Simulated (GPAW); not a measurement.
**Ge: optical spectrum from first principles**

Aim: the dielectric function of Ge, and the optical constants that follow from it.

Main program and level: GPAW 26.7.0; DFT, PBE, plane-wave PAW (GPAW data sets), scalar-relativistic, RPA, optical limit.

### Step 1. Set-up

It takes space group Fd-3m (No. 227, cubic). The conventional cell has a = 5.658 Å, b = 5.658 Å, c = 5.658 Å, α = 90.00°, β = 90.00°, γ = 90.00°. Nearest to Ge lie 4 Ge at 2.45 Å.

### Step 2. Ground state

The self-consistent density comes first; it also tells whether there is a gap, which decides the occupations and the need for a Drude term.

This step: DFT, PBE, plane-wave PAW (GPAW data sets), scalar-relativistic, ground state (GPAW 26.7.0).

gs.py

```python
from ase import Atoms
from ase.dft.bandgap import bandgap
from gpaw import GPAW, PW, FermiDirac

atoms = Atoms(['Ge', 'Ge'],
              cell=[[0.000000000000, 2.828910000000, 2.828910000000],
                    [2.828910000000, 0.000000000000, 2.828910000000],
                    [2.828910000000, 2.828910000000, 0.000000000000]],
              scaled_positions=[[0.750000000000, 0.750000000000, 0.750000000000],
                                [0.500000000000, 0.500000000000, 0.500000000000]],
              pbc=[True, True, True])
atoms.calc = GPAW(mode=PW(500), xc='PBE', kpts={'size': (8, 8, 8), 'gamma': True},
                  occupations=FermiDirac(0.05), maxiter=150, txt='gs.txt')
print('energy (eV)', atoms.get_potential_energy())
print('Fermi level (eV)', atoms.calc.get_fermi_level())
print('valence electrons', atoms.calc.get_number_of_electrons())
print('gap (eV)', bandgap(atoms.calc, output=None)[0])
print('direct gap (eV)', bandgap(atoms.calc, direct=True, output=None)[0])
atoms.calc.write('gs.gpw')
```

Command:

```
$ OMP_NUM_THREADS=1 python gs.py
```

Numbers of over 12 decimals in the logs are rounded to 6 here.

Output:

```text
__  _  _
 | _ |_)|_||  |
 |__||  | ||/\| - 26.7.0

Versions:
  Python: 3.12.14
  ASE:    3.29.0
  Numpy:  2.5.5
  Scipy:  1.18.1
  Libxc:  7.0.0

Input parameters:
  mode=PW(ecut=500.0),
  kpts=MonkhorstPack(size=(8, 8, 8), gamma=True),
  maxiter=150,
  occupations=Occupations(name='fermi-dirac', width=0.05, fixmagmom=False),
  xc=XC(name='PBE')

Diagonalizing LCAO Hamiltonian
Converting LCAO to pw mode

           Ge

       Ge

Atoms  # Å, Bohr magnetons
|   | symbol |        x |        y |        z |    initial magnetic moments |
| 0 |     Ge | 4.243365 | 4.243365 | 4.243365 | ( 0.0000,  0.0000,  0.0000) |
| 1 |     Ge | 2.828910 | 2.828910 | 2.828910 | ( 0.0000,  0.0000,  0.0000) |

Unit cell  # Å
| periodic |        x |        y |        z |  lengths |    angles |
|      yes | 0.000000 | 2.828910 | 2.828910 | 4.000683 | 60.000000 |
|      yes | 2.828910 | 0.000000 | 2.828910 | 4.000683 | 60.000000 |
|      yes | 2.828910 | 2.828910 | 0.000000 | 4.000683 | 60.000000 |

Number of symmetries: 24
Symmetry operations  # r_c * U_cc + t_c -> r_c
|    | kind |            matrix            |
|  0 |  E   |  1, 0, 0,  0, 1, 0,  0, 0, 1 |
|  1 |  σ   |  1, 0, 0,  0, 0, 1,  0, 1, 0 |
|  2 |  σ   |  1, 0,-1,  0, 1,-1,  0, 0,-1 |
|  3 |  C3  |  1, 0,-1,  0, 0,-1,  0, 1,-1 |
|  4 |  C3  |  1,-1, 0,  0,-1, 1,  0,-1, 0 |
|  5 |  σ   |  1,-1, 0,  0,-1, 0,  0,-1, 1 |
|  6 |  σ   |  0, 1, 0,  1, 0, 0,  0, 0, 1 |
|  7 |  C3  |  0, 1, 0,  0, 0, 1,  1, 0, 0 |
|  8 |  C2  |  0, 1,-1,  1, 0,-1,  0, 0,-1 |
|  9 |  S4  |  0, 1,-1,  0, 0,-1,  1, 0,-1 |
| 10 |  C3  |  0, 0, 1,  1, 0, 0,  0, 1, 0 |
| 11 |  σ   |  0, 0, 1,  0, 1, 0,  1, 0, 0 |
| 12 |  S4  |  0, 0,-1,  1, 0,-1,  0, 1,-1 |
| 13 |  C3  |  0, 0,-1,  0, 1,-1,  1, 0,-1 |
| 14 |  S4  |  0,-1, 1,  1,-1, 0,  0,-1, 0 |
| 15 |  C2  |  0,-1, 1,  0,-1, 0,  1,-1, 0 |
| 16 |  C3  |  0,-1, 0,  1,-1, 0,  0,-1, 1 |
| 17 |  S4  |  0,-1, 0,  0,-1, 1,  1,-1, 0 |
| 18 |  S4  | -1, 1, 0, -1, 0, 1, -1, 0, 0 |
| 19 |  C3  | -1, 1, 0, -1, 0, 0, -1, 0, 1 |
| 20 |  C3  | -1, 0, 1, -1, 1, 0, -1, 0, 0 |
| 21 |  S4  | -1, 0, 1, -1, 0, 0, -1, 1, 0 |
| 22 |  σ   | -1, 0, 0, -1, 1, 0, -1, 0, 1 |
| 23 |  C2  | -1, 0, 0, -1, 0, 1, -1, 1, 0 |

BZ-sampling:
  Number of BZ points: 512
  Number of IBZ points: 29

  Monkhorst-Pack size: [8, 8, 8]
  Monkhorst-Pack shift: [0.0625, 0.0625, 0.0625]

K-points  # in reciprocal-cell coordinates
|     |                                coordinates |     weight |
|   0 | (  0.00000000,   0.00000000,   0.00000000) | 0.00195312 |
|   1 | (  0.12500000,   0.12500000,   0.00000000) | 0.01171875 |
|   2 | (  0.12500000,   0.12500000,   0.12500000) | 0.01562500 |
|   3 | (  0.25000000,   0.12500000,   0.12500000) | 0.02343750 |
|   4 | (  0.25000000,   0.25000000,   0.00000000) | 0.01171875 |
|   5 | (  0.25000000,   0.25000000,   0.12500000) | 0.04687500 |
|   6 | (  0.25000000,   0.25000000,   0.25000000) | 0.01562500 |
|   7 | (  0.37500000,   0.25000000,  -0.37500000) | 0.04687500 |
|   8 | (  0.37500000,   0.25000000,   0.12500000) | 0.04687500 |
|   9 | (  0.37500000,   0.25000000,   0.25000000) | 0.04687500 |
| ... |                                            |            |
|  28 | (  0.50000000,   0.50000000,   0.50000000) | 0.00781250 |

Plane wave coefficients: 1174
Cutoff: 500.0 eV

Spin-components: 1 (collinear spins)
Bands:           8
Projectors:      10
Spin-degeneracy: 2
Datatype:        complex128

Parallelization:
  kpt:    1
  domain: 1
  band:   1

Density:
  Valence electrons: 8.0
  Components: 1
  Grid points: [21 21 21]
  Charge: 0.0  # |e|

Potential:
  Grid points: [21 21 21]

species:
  Ge:
    name:    Germanium
    id:
    Z:       32.0
    valence: 4
    core:    28
    charge:  0.0  # [|e|]
    compensation charges:
      type: gauss
      rc: 0.32  # [Å]
      lmax: 2
    cutoffs:
      filter: 1.77  # [Å]
      core: 3.42  # [Å]
    projectors
    | kind |    occ | energy [eV] | rcut [Å] |
    |   4s |  2.000 |     -11.726 |    1.005 |
    |   4p |  2.000 |      -3.896 |    1.005 |
    |    s |        |      15.485 |    1.005 |
    |    p |        |      23.315 |    1.005 |
    |    d |        |       0.000 |    1.005 |

    Using partial waves for Ge as LCAO basis

Reference energy: -114195.275705  # eV

eigensolver:
  PPCG
  Converge bands: occupied
  niter=2

density mixing:
  MSR1-Mixer
  Pratt-step length: 0.05
  Maximum mixing coefficient: 0.75
  Old densities: 10
  SVD Regularization: 0.005
  Good broyden scale: 1.0
  Trust region scale: 1.0
  Backstep threshold: 4.0
  History deletion threshold: 6.0
  Fourier metric: weight=20.0, sigma=0.015

occupation numbers:
  Fermi-Dirac:
    width: 0.0500  # eV

poisson solver:
  ecut: 4000.0  # eV

xc functional:
  name: PBE with 2 nearest neighbor stencil

convergence criteria:
- Maximum [total energy] change in last 3 cyles: 0.0005 eV / valence electron
- Maximum integral of absolute [dens]ity change: 0.0001 electrons / valence electron
- Maximum integral of absolute [eigenst]ate change: 4e-08 eV^2 / valence electron
maximum number of iterations: 150

SCF iterations
|iter     |      energy | eigst |  dens |
|iter:   1||   -9.027416 | -0.45 |       |
|iter:   2||   -9.024788 | -2.67 | -0.91 |
|iter:   3||   -8.993296 | -2.56 | -0.93 |
|iter:   4||   -8.993497 | -3.45 | -1.54 |
|iter:   5||   -8.993619c| -4.93 | -2.45 |
|iter:   6||   -8.993627c| -6.42 | -3.13 |
|iter:   7||   -8.993628c| -7.54c| -3.74 |
|iter:   8||   -8.993628c| -7.93c| -4.85c|

Converged in 8 steps
SCF loop duration: 3.689 s (0.461 s/step)
Energy contributions relative to reference atoms: (reference = -114195.275705)

Energy contributions:
  Kinetic:          26.191531
  Coulomb:         -23.372776
  Zero:              0.007776
  External:          0.000000
  Xc:              -11.819823
  Entropy:          -0.000671
  Spinorbit:         0.000000
  ----------------------------
  Free energy:      -8.993963
  Extrapolated:     -8.993628

dipole moment: (3.698818, 3.698818, 3.698818)  # |e|*Ang

Fermi level: 6.044
Eigenvalues  # (at kpt = [0.000, 0.000, 0.000])
| band index |      eig [eV] | occ [0-2] |
|          0 |        -6.778 |     2.000 |
|          1 |         5.979 |     1.571 |
|          2 |         5.979 |     1.571 |
|          3 |         5.979 |     1.571 |
|          4 |         6.070 |     0.744 |
|          5 |         8.538 |     0.000 |
|          6 |         8.538 |     0.000 |
|          7 |         8.538 |     0.000 |

Gap: 0.091 eV
Transition (v -> c):
  (s=0, k=0, n=3, [0.00, 0.00, 0.00]) -> (s=0, k=0, n=4, [0.00, 0.00, 0.00])
No difference between direct/indirect transitions

--- standard output ---
energy (eV) -8.993628
Fermi level (eV) 6.044213
valence electrons 8.0
gap (eV) 0.090988
direct gap (eV) 0.090988
```

The job ended after 5 s (1 thread of Arm Neoverse V2, shared host; peak memory 0.13 GiB).

This step gave:

| Quantity | Value |
| --- | --- |
| energy | -8.994 eV |
| Fermi energy | 6.044 eV |
| electrons | 8 |

The gap, 0.09 eV, is so small that the occupations stay smeared, and the carriers that the smearing makes get a Drude term.

### Step 3. Bands for the response

The response needs many more empty bands than the density does.

This step: DFT, PBE, plane-wave PAW (GPAW data sets), scalar-relativistic, bands at fixed density (GPAW 26.7.0).

nscf.py

```python
from ase.dft.bandgap import bandgap
from gpaw import GPAW, FermiDirac

calc = GPAW('gs.gpw').fixed_density(kpts={'size': (14, 14, 14), 'gamma': True}, nbands=49, convergence={'bands': 43},
                                    occupations=FermiDirac(0.05), txt='nscf.txt')
print('gap (eV)', bandgap(calc, output=None)[0])
print('direct gap (eV)', bandgap(calc, direct=True, output=None)[0])
print('top band over the Fermi level (eV)', min(calc.get_eigenvalues(kpt=k)[42] for k in range(len(calc.get_ibz_k_points()))) - calc.get_fermi_level())
calc.write('full.gpw', mode='all')
```

Command:

```
$ OMP_NUM_THREADS=1 python nscf.py
```

Output:

```text
Diagonalizing LCAO Hamiltonian
Converting LCAO to pw mode
convergence criteria:
- Maximum integral of absolute [eigenst]ate change: 4e-08 eV^2 / valence electron
maximum number of iterations: 150

SCF iterations
|iter     |      energy | eigst |  dens |
|iter:   1||             | +4.14 |       |
|iter:   2||             | +2.77 |       |
|iter:   3||             | +1.69 |       |
|iter:   4||             | +0.39 |       |
|iter:   5||             | -0.78 |       |
|iter:   6||             | -1.90 |       |
|iter:   7||             | -2.83 |       |
|iter:   8||             | -3.86 |       |
|iter:   9||             | -4.73 |       |
|iter:  10||             | -5.66 |       |
|iter:  11||             | -6.37 |       |
|iter:  12||             | -7.06 |       |
|iter:  13||             | -7.63c|       |
SCF steps: 13
  __  _  _
 | _ |_)|_||  |
 |__||  | ||/\| - 26.7.0

Versions:
  Python: 3.12.14
  ASE:    3.29.0
  Numpy:  2.5.5
  Scipy:  1.18.1
  Libxc:  7.0.0

Input parameters:
  mode=PW(ecut=500.0),
  convergence={'bands': 43},
  gpts=array([21, 21, 21]),
  kpts=MonkhorstPack(size=(14, 14, 14), gamma=True),
  maxiter=150,
  nbands=49,
  occupations=Occupations(name='fermi-dirac', width=0.05, fixmagmom=False),
  parallel={},
  xc=XC(name='PBE')

--- standard output ---
gap (eV) 0.090988
direct gap (eV) 0.090988
top band over the Fermi level (eV) 40.506123
```

The job ended after 2 min (1 thread; peak memory 0.25 GiB).

### Step 4. Dielectric function, RPA

Transitions between filled and empty bands, summed over the zone, give the optical response, so mesh, band count and broadening shape it.

The induced potential is part of this response.

This step: DFT, PBE, plane-wave PAW (GPAW data sets), scalar-relativistic, RPA, optical limit (GPAW 26.7.0).

df.py

```python
from gpaw.response.df import DielectricFunction

df = DielectricFunction('full.gpw', frequencies={'type': 'nonlinear', 'domega0': 0.03, 'omega2': 8},
                        ecut=60,
                        eta=0.2,
                        nbands=43,
                        rate=0.05,
                        txt='df.txt')
for direction in ['x']:
    df.get_dielectric_function(xc='RPA', direction=direction, filename=f'df_{direction}.csv')
```

Command:

```
$ OMP_NUM_THREADS=1 python df.py
```

Output:

```text
Using integrator: PointIntegrator
NonLinearFrequencyDescriptor(from 0.000 to 57.539 eV, 483 points)
Nonperiodic BCs:  [False False False]
Using integrator: PointIntegrator
NonLinearFrequencyDescriptor(from 0.000 to 57.539 eV, 483 points)
Nonperiodic BCs:  [False False False]
Using integrator: PointIntegrator

Calculating chi0 body with:
    Ground state adapter containing:
    Number of spins: 1
    Number of kpoints: 2744
    Number of irreducible kpoints: 104
    Number of completely occupied states: 1
    Number of partially occupied states: 6

    Linear response parametrization:
    q_c: [0.0, 0.0, 0.0]
    Number of frequency points: 483
    Planewave cutoff: 60.0
    Number of bands: 43
    Number of planewaves: 59
    Broadening (eta): 0.2

Integrating chi0 body.

Symmetries of q_c:
    Direct symmetries (Uq -> q): 24
    Indirect symmetries (TUq -> q): 24
In total 48 allowed symmetries.

104 groups of equivalent kpoints. 96.209913% reduction.

Integral kind: spectral function

Calculating chi0 optical extensions with:
    Ground state adapter containing:
    Number of spins: 1
    Number of kpoints: 2744
    Number of irreducible kpoints: 104
    Number of completely occupied states: 1
    Number of partially occupied states: 6

    Linear response parametrization:
    Number of frequency points: 483
    Planewave cutoff: 60.0
    Number of bands: 43
    Number of planewaves: 59
    Broadening (eta): 0.2
Integrating chi0 head and wings.

Symmetries of q_c:
    Direct symmetries (Uq -> q): 24
    Indirect symmetries (TUq -> q): 24
In total 48 allowed symmetries.

104 groups of equivalent kpoints. 96.209913% reduction.

Integral kind: spectral function wings

Calculating drude chi0 with:
    Number of frequency points:483
    Plasma frequency decay rate: 0.05 eV

    Ground state adapter containing:
    Number of spins: 1
    Number of kpoints: 2744
    Number of irreducible kpoints: 104
    Number of completely occupied states: 1
    Number of partially occupied states: 6

Symmetries of q_c:
    Direct symmetries (Uq -> q): 24
    Indirect symmetries (TUq -> q): 24
In total 48 allowed symmetries.

104 groups of equivalent kpoints. 96.209913% reduction.

Integral kind: intraband
Plasma frequency:
[[0.25-0.j 0.  -0.j 0.  +0.j]
 [0.  -0.j 0.25-0.j 0.  +0.j]
 [0.  +0.j 0.  +0.j 0.25-0.j]]
```

Run time: 16 s. Hardware: 1 thread; peak memory 0.24 GiB.

Read-outs, printed or worked out from the files:

| Property | Result |
| --- | --- |
| centre of weight of the strongest loss peak in the window | 16.54 eV |

The Im ε, E ∥ x has structure finer than the step of the table below, so its rows give means over 1 eV, whole bins alone (the curve runs from 0.305 to 36 eV). Peaks (eV: height): 1.6: 17.6, 3.8: 22.3.

Sum at mesh points, not converged in k. Im ε, E ∥ x against photon energy; means over each step:

```
photon energy (eV)  Im ε, E ∥ x
                 1         7.11
                 2         14.2
                 3         15.8
                 4         19.2
                 5         9.89
                 6         6.20
                 7         2.98
                 8         2.16
                 9         1.63
                10         1.15
                11        0.909
                12        0.649
                13        0.518
                14        0.383
                15        0.338
                16        0.316
                17        0.268
                18        0.235
                19        0.165
                20        0.137
                21        0.128
                22        0.117
                23        0.112
                24        0.104
                25       0.0945
                26       0.0783
                27       0.0701
                28       0.0675
                29       0.0636
                30       0.0538
                31       0.0562
                32       0.0545
                33       0.0567
                34       0.0419
                35       0.0319
```

Values under 1 per cm are given as 1; sum at mesh points, not converged in k. Absorption coefficient, E ∥ x against photon energy:

photon energy (eV), log10 absorption coefficient, E ∥ x (1/cm) and a bar from the least value:
```
     1.01        4.9 ###
     1.99        5.5 #################
     3.02        5.8 ######################
     3.98        6.1 ############################
     4.98        6.2 #############################
     6.02        6.2 ##############################
     6.99        6.2 #############################
     8.03        6.1 ############################
     9.02        6.1 ############################
    10.03        6.1 ############################
    11.03        6.1 ############################
    12.02        6.1 ###########################
    13.00        6.0 ##########################
    14.04        5.9 #########################
    14.96        5.9 #######################
    16.03        5.8 ######################
    16.96        5.7 ####################
    18.05        5.7 ###################
    18.97        5.5 ###############
    20.06        5.4 #############
    20.95        5.3 ############
    22.02        5.3 ###########
    23.01        5.3 ###########
    24.04        5.2 ###########
    24.97        5.2 ##########
    25.94        5.1 ########
    26.95        5.1 #######
    28.00        5.1 #######
    28.92        5.1 #######
    30.07        5.0 #####
    31.07        5.0 ######
    31.90        5.0 ######
    32.98        5.1 #######
    34.10        4.9 ####
    35.03        4.8 ##
    36.00        4.7
```

Sum at mesh points, not converged in k. Loss function −Im 1/ε at q → 0, E ∥ x against energy loss; read off at these points:

```csv
energy loss (eV),"loss function −Im 1/ε at q → 0, E ∥ x"
2.0,0.0429
4.0,0.0516
6.0,0.0832
8.0,0.178
10.0,0.329
12.0,0.640
14.0,1.61
16.0,3.09
16.4,3.34
18.0,2.82
20.0,0.922
22.0,0.495
24.0,0.337
26.0,0.211
28.0,0.149
30.0,0.107
32.0,0.0980
34.0,0.0768
36.0,0.0402
```

The Im ε, E ∥ x has structure finer than the step of the table below, so its rows give means over 1 eV, whole bins alone (the curve runs from 0.305 to 36 eV). Peaks (eV: height): without local fields 1.6: 18.9, 3.8: 26.3; with local fields 1.6: 17.6, 3.8: 22.3.

Sum at mesh points, not converged in k. Table of Im ε, E ∥ x by photon energy; means over each step:

```csv
photon energy (eV),without local fields,with local fields
1,7.58,7.11
2,15.4,14.2
3,18.5,15.8
4,21.8,19.2
5,10.4,9.89
6,6.17,6.20
7,3.03,2.98
8,2.21,2.16
9,1.66,1.63
10,1.14,1.15
11,0.854,0.909
12,0.613,0.649
13,0.460,0.518
14,0.354,0.383
15,0.299,0.338
16,0.231,0.316
17,0.172,0.268
18,0.136,0.235
19,0.104,0.165
20,0.0997,0.137
21,0.0845,0.128
22,0.0783,0.117
23,0.0654,0.112
24,0.0556,0.104
25,0.0473,0.0945
26,0.0392,0.0783
27,0.0373,0.0701
28,0.0353,0.0675
29,0.0312,0.0636
30,0.0273,0.0538
31,0.0287,0.0562
32,0.0261,0.0545
33,0.0244,0.0567
34,0.0186,0.0419
35,0.0168,0.0319
```

Sum at mesh points, not converged in k. Reflectivity at normal incidence, E ∥ x against photon energy; read off at these points:

photon energy (eV), reflectivity at normal incidence, E ∥ x (%) and a bar:
```
      1.6       47.3 ######################
      2.0       41.7 ###################
      4.0       54.4 #########################
      4.6       60.9 ############################
      6.0       59.8 ###########################
      6.3       65.8 ##############################
      8.0       58.5 ###########################
     10.0       52.7 ########################
     12.0       49.0 ######################
     14.0       41.4 ###################
     16.0       23.3 ###########
     18.0       15.0 #######
     20.0        6.4 ###
     22.0        3.6 #
     24.0        2.3 #
     26.0        1.7 #
     28.0        1.1 
     30.0        0.8 
     32.0        0.6 
     34.0        0.6 
     36.0        0.4
```

From ε follow the optical constants at some laser and lamp lines:

```csv
wavelength (nm),n,k,R (%),1/α
1550,4.38,0.474,40.0,260 nm
800,4.73,1.815,47.7,35 nm
532,3.85,1.655,41.4,26 nm
450,3.90,1.829,43.0,20 nm
405,3.82,2.252,46.0,14 nm
365,3.65,2.264,45.4,13 nm
308,2.96,3.205,54.4,7.6 nm
```

A polished face would reflect 41 % of daylight and look light grey (CIE x = 0.310, y = 0.323 under D65).

### Step 5. Outcome

```
centre of weight of the strongest loss peak in the window, first axis : 16.5 eV
```

In words: At this level (PBE, RPA) Ge is a semimetal or has a tiny gap, with few carriers whose number hangs on mesh and smearing,. The mesh is too coarse to trust the carriers' weight, the reflectivity or the colour to better than tens of per cent. A polished face would reflect 41 % of daylight and look light grey (CIE x = 0.310, y = 0.323 under D65). The carriers' damping of 0.05 eV is typed, not computed; it shapes the response at the lowest energies. The gap is so small that the smearing puts carriers across it; at a true gap they would be absent, and excitons are missing too. GPAW's carrier term has the form −ωp²/(ω + i·rate)², which damps like twice the rate and fails at low energy, so the curves leave the lowest energies out. The sum runs over mesh points 0.14 Å⁻¹ apart with no interpolation, so peaks are partly noise of the mesh, and the Drude plasma energy, a sum over the Fermi surface, isn't converged.

[Machine, clock and banner lines and Python warnings are left out of the logs.]

[Logs are printed without paths, hosts, clocks, repeated set-up lines and the standing remarks that a program may print on its own settings, such as how far it seeks lower states.]

[Hosts, paths, dates, database ids (printed as entryN), source tags and the programs' standing remarks are cut or masked in the printed files.]
